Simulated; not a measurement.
# The substitutional impurity Bi_Al in AlN (P6_3mc) at charge 0, part 2 of 2

Aim: the structure, spin and electronic states of Bi_Al in AlN (P6_3mc) with charge 0. The model is a cell of 72 host atoms with 1 Al taken out and 1 Bi put in.

Plane-wave PAW DFT, r2SCAN; relaxation and single points of a defect supercell.

So far: Set-up; Relaxation, r2SCAN.

### 3. Levels and charges at this geometry

Level of this step: plane-wave PAW DFT, r2SCAN; single point of a neutral defect supercell on the structure relaxed with r2SCAN.

Defect states can disperse in a cell of this size, so the energy is taken again at a 2×2×2 shifted mesh, on the relaxed structure. This run also reports how far each state near the gap is spread.

The sampling is now a 2×2×2 shifted mesh.

q0.point/input.yaml reads:

```yaml
crystal:
  checkpoint: "../q0.relax.run"
  host: checkpoint
basis:
  ecutwfc: 500
  xc_grid: 2
hamiltonian:
  xc: r2scan
kpoints:
  mp_grid: { grid: [2, 2, 2], shift: [0.5, 0.5, 0.5] }
scf:
  occupations: { method: fermi_dirac, width: 0.01 }
  max_iter: 100
output:
  forces: true
  eigenvalues: true
  charged_corrections:
    epsilon: [4.48, 4.48, 4.71]
    static_epsilon: [8.13, 8.13, 9.66]
    defect_position: [0.444444, 0.555556, 0.499602]
  eigenstates: { localisation: true }
  populations: true
  band_densities: [{ bands: [v1, v1] }, { bands: [c1, c1] }]
  write_density: true
  write_potential: true
  volumetric_format: npy
checkpoint:
  read: "../q0.relax.run"
  write: "../q0.point.run"
  compress: false
  write_wavefunctions: false
  write_every: 100000
```

Started as:

```bash
> dft run input.yaml --threads 4 --pin off --max-ram 7536MiB --backend cpu --events-out ev --progress --plain --runs-dir out
```

Numbers of over 12 decimals in the logs are rounded to 6 here.

What it wrote:

```text
[...]
crystal.checkpoint: the structure is that of <dir>, a `relax` run, at its step 10: its result, under r2scan at a charge of 0 e; 72 atoms read, 0 with a starting moment; crystal.structure_sha256 for this input is
[...]
Crystal: 72 atoms, lattice volume = 749.039 Å³
Basis set: ecut = 500 eV, 18913 PW (Γ), exchange–correlation on 144×144×150 points (8 copies of the dense FFT grid, shifted against one another)
Bands: 222, of which v1, the nominal top of the filled ones, is band 150 counted from 1 (149 counted from 0)
Symmetry: 1 space group operations
[...]
k-points: 4 of 8 (time reversal used)
[...]
Stability of the state it starts from, as read at its close in the unpolarized treatment: not read negative (Ritz values of 1 − χ₀K, real part plus size of imaginary part, from 0.98 to 1.6, by its mixing steps under no symmetry)
[...]
SCF iter   7: F=-45288.205428 eV  HF=-45288.205428 eV  |F-HF|=7.44e-9  |Δ(HF+E_count)|=   4.70e-9  Δρ=1.68e-6  dr2=1.72e-8  dr2_τ=3.07e-9  ethr=3.33e-11  ⟨swp⟩=12.8  Hψ=6047  notcnv=0
SCF 1 converged in 7 iterations: F = -45288.205428 eV  dr2 = 1.72e-8
[...]
SCF converged after 7 iterations
Free energy (F): -45288.205428 eV
[...]
Internal energy: -45288.205428 eV  (E = F + TS)
E sigma→0 (E₀):  -45288.205428 eV
Fermi energy:    10.633833 eV
[...]
--- Forces (eV/Å), atoms counted from 1 ---
  atom   1  Al     0.01678814    -0.01940649    -0.02428522
  atom   2  Al    -0.06069245     0.02731846    -0.04503633
  [... 8 atoms left out ...]
  atom  11  N      0.04516169    -0.01221486     0.03271884
  [... 14 atoms left out ...]
  atom  26  Al    -0.01267765     0.00568802    -0.02917395
  [... 7 atoms left out ...]
  atom  34  Bi    -0.03000583     0.02164690    -0.01438322
  atom  35  N      0.04214324    -0.03019647     0.04251161
  atom  36  N     -0.05428187     0.02914592     0.01280263
  [... 3 atoms left out ...]
  atom  40  N     -0.03215965     0.02084467     0.04563020
  [... 1 atom left out ...]
  atom  42  Al    -0.01126771     0.00679029    -0.02628118
  atom  43  N      0.03035226    -0.02742857     0.03545167
  [... 14 atoms left out ...]
  atom  58  Al    -0.01308560     0.00882797    -0.02754437
  [... 7 atoms left out ...]
  atom  66  Al    -0.05387717     0.03713429    -0.04561102
  [... 6 atoms left out ...]
  max |Σ_I F_I| component: 7.75e-3 eV/Å
--- Band table (eV) ---
[...]
[... further k-points left out ...]
--- Löwdin populations: 72 sites ---
  site symbol       q [e]
     0     Al      1.8430
     1     Al      1.8653
  [... 8 atoms left out ...]
    10      N      6.0355
  [... 14 atoms left out ...]
    25     Al      1.8647
  [... 7 atoms left out ...]
    33     Bi     13.6937
    34      N      6.0353
    35      N      6.0743
  [... 3 atoms left out ...]
    39      N      6.0929
  [... 1 atom left out ...]
    41     Al      1.8650
    42      N      6.0352
  [... 14 atoms left out ...]
    57     Al      1.8646
  [... 7 atoms left out ...]
    65     Al      1.8652
  [... 6 atoms left out ...]
  spilling = 0.008672 (of n_electrons = 300.000000)
--- Band densities, each state counted as filled ---
  window                                       electrons  max residual (eV)  cut levels
  bands: [v1, v1]                               2.000000             3.3e-9           0
  bands: [c1, c1]                               2.000000             2.3e-4           0
```

It took 84 s on 4 threads of Arm Neoverse V1, shared host; peak memory 4.1 GiB.

Under r2SCAN at a 2×2×2 shifted mesh the largest force component on this structure is 0.06 eV/Å.

From eigenstates.tsv, first k-point; energies on the run's zero. The participation number counts the atoms that a state is spread over, of 72; bands count from 0.

```
spin  band  energy (eV)  occupation  participation  largest share on  share
both   144        6.875        2.00           17.5               N36   0.17
both   145        6.934        2.00           37.8               N12   0.05
both   146        6.981        2.00           35.9               N47   0.07
both   147        7.000        2.00           38.8               N15   0.05
both   148        7.161        2.00           31.7               N15   0.07
both   149        9.251        2.00            7.5               N40   0.24
both   150       12.031        0.00           10.2              Bi34   0.26
both   151       12.171        0.00            9.3              Bi34   0.28
both   152       12.864        0.00            9.6              Bi34   0.28
both   153       13.349        0.00           64.5              Al61   0.03
both   154       13.432        0.00           59.9              Al45   0.03
```

Under r2SCAN at the first k-point of a 2×2×2 shifted mesh, the highest filled state is spread over 7 of 72 atoms, and the lowest empty one, 2.78 eV above it, is spread over 10 of 72 atoms.

Valence electrons by atom (Löwdin), nearest atoms first, with the excess over far atoms of the same element, which can also hold differences between inequivalent host sites (the log counts sites from 0):

```
atom  distance from the centre (Å)  electrons  excess
Bi34                          0.10     13.694       -
 N35                          2.16      6.035  -0.053
 N43                          2.16      6.035  -0.053
 N11                          2.17      6.035  -0.053
 N40                          2.55      6.093   0.005
 N36                          3.13      6.074  -0.014
Al66                          3.14      1.865   0.021
Al58                          3.14      1.865   0.021
```

Smooth density of the highest filled band in the ac plane at fractional y = 0.556, through the centre, with atoms of Al and N and Bi within 0.45 Å of it.

Ten steps, logarithmic in the rise over the least value, from '0' (-0.26 × 1e-1 Å⁻³) to '9' (6.74 × 1e-1 Å⁻³), each cell a mean:
```
33333333333333333333333333
33333333333443333333333333
33333333334554333333333333
33333333346765433333333333
33333333346986433333333333
33333333335874333333333333
33333333347996433333333333
33333333346775333333333333
33333333333433333333333333
33333333455555433333333333
33333333455245543333333333
33333333454024433333333333
33333333344554333333333333
33333334334543333333333333
33333333333333333333333333
33333333333333333333333333
33333333333333333333333333
33333333333333333333333333
33333333333333333333333333
33333333333333333333333333
33333333333333333333333333
33333333333333333333333333
33333333333333333333333333
33333333333333333333333333
```
Columns run along a (9.3 Å), rows up along c (10.0 Å). Atoms in or near the plane, at fractional coordinates: Al at (0.11, 0.50), N at (0.11, 0.19), Al at (0.11, 0.00), N at (0.11, 0.69), Bi at (0.44, 0.51), N at (0.44, 0.19), Al at (0.44, 0.98), N at (0.44, 0.76), Al at (0.78, 0.50), N at (0.78, 0.19), Al at (0.78, 0.00), N at (0.78, 0.69).

Smooth density of the lowest empty band in the ac plane at fractional y = 0.556, through the centre, with atoms of Al and N and Bi within 0.45 Å of it.

Ten steps, logarithmic in the rise over the least value, from '0' (0.000 Å⁻³) to '9' (0.061 Å⁻³), each cell a mean:
```
00000000000000000000000000
00000000011000000000000000
01100001222101111000000000
22100012344213332100012222
43200123456556543210123444
44312222357887532222244555
44445212224465222145454444
22576235553224565247742233
02564257776247887525641010
12322578997568998742331000
12114678997888998763121000
11003568998998997652001000
11011246788777875321101100
01344224577445543234321000
01344322344312232344421000
01233320012100111233210000
00011210000000001221100000
01221000000000000002321000
02553100000110000024642000
01342100000100000023420000
01220000000000000001221000
12210000000000000000121111
11100000000000000000011111
00000000000000000000000000
```
Columns run along a (9.3 Å), rows up along c (10.0 Å). Atoms in or near the plane, at fractional coordinates: Al at (0.11, 0.50), N at (0.11, 0.19), Al at (0.11, 0.00), N at (0.11, 0.69), Bi at (0.44, 0.51), N at (0.44, 0.19), Al at (0.44, 0.98), N at (0.44, 0.76), Al at (0.78, 0.50), N at (0.78, 0.19), Al at (0.78, 0.00), N at (0.78, 0.69).

Valence density in the ac plane at fractional y = 0.556, through the centre, with atoms of Al and N and Bi within 0.45 Å of it. It is the smooth field of the valence electrons, not physical close to the nuclei.

Ten steps, logarithmic in the rise over the least value, from '0' (0.1 e/Å³) to '9' (7.5 e/Å³), each cell a mean:
```
32001334321001334331012344
32112333321112333321112344
21111222222222222211012233
11011111124443211111011122
12222211246775321122222111
34555321357886421245554211
46787432246776422357875322
46887521134554211367875312
35676320123333101246764211
23444210135664310134443100
11222111358987421112221111
21000222369998532210002233
32001333358997433321002344
32112333335664333331112344
21111222222222222221112233
11001111111111111111011121
12222111112222111112222111
34554321234554311235554211
46776421346776422357875322
46887421357886421357886322
35775321246775311246764211
23443210124443200134443100
12222111112222111122222111
21001233221001223320001232
```
Columns run along a (9.3 Å), rows up along c (10.0 Å). Atoms in or near the plane, at fractional coordinates: Al at (0.11, 0.50), N at (0.11, 0.19), Al at (0.11, 0.00), N at (0.11, 0.69), Bi at (0.44, 0.51), N at (0.44, 0.19), Al at (0.44, 0.98), N at (0.44, 0.76), Al at (0.78, 0.50), N at (0.78, 0.19), Al at (0.78, 0.00), N at (0.78, 0.69).

From the caveats of place-levels on the r2SCAN run of this state at a 2×2×2 shifted mesh, each cut to its opening words:

- charge 0: its displacements don't fall off away from the defect: farther atoms stand 0.032 Å off the host's places

### 4. Results

| Property | Result |
| --- | --- |
| charge | 0 |
| total moment | none, the run has no spin polarisation |
| energy gained in the first finished relaxation of this state as set up | 9.40 eV, from the randomly displaced start |
| largest displacement from the ideal sites | 0.65 Å |
| neighbours of Bi34 | N 2.19, N 2.20, N 2.20, N 2.45, Al 3.13, Al 3.13, Al 3.13, Al 3.14, Al 3.14, Al 3.15, Al 3.15, Al 3.15, Al 3.15 Å |
| move of Bi34 off its site | 0.10 Å |
| highest filled state at the first k-point | spread over 7 of 72 atoms |
| lowest empty state at the first k-point | 2.78 eV above it, spread over 10 of 72 atoms |

In words: At charge 0 the cell relaxes by 9.40 eV from its start (a figure that depends in part on that start) in its first finished relaxation; after the last one (r2SCAN) atoms stand up to 0.65 Å from the ideal sites; at the first k-point the highest filled state is spread over 7 of 72 atoms and the lowest empty one lies 2.78 eV above it. place-levels (r2SCAN) holds charge 0 at 0 μB, and puts (+1/0) at 2.07 eV and (0/−1) at 4.31 eV above the valence top, with a gap of 4.88 eV. The energy fell by 9.397 eV from the randomly displaced start; against the sites as typed, N40 ends farthest off, by 0.65 Å, once the mean shift is taken out. Limits: r2SCAN makes the gap too small and tends to spread out bound carriers; spin–orbit coupling, which can matter with heavy atoms, is left out.

[Logs are printed without paths, hosts, clocks, repeated set-up lines and the standing remarks that a program may print on its own settings, such as how far it seeks lower states.]

[Hosts, paths, dates, database ids (printed as entryN), source tags and the programs' standing remarks are cut or masked in the printed files.]

[A defect's name tells the site on which it was built; relaxed atoms can leave that site.]

[For some hosts the program warned that the k-mesh of the response run may be too coarse for force constants and the static dielectric constant; such warnings are not shown here.]
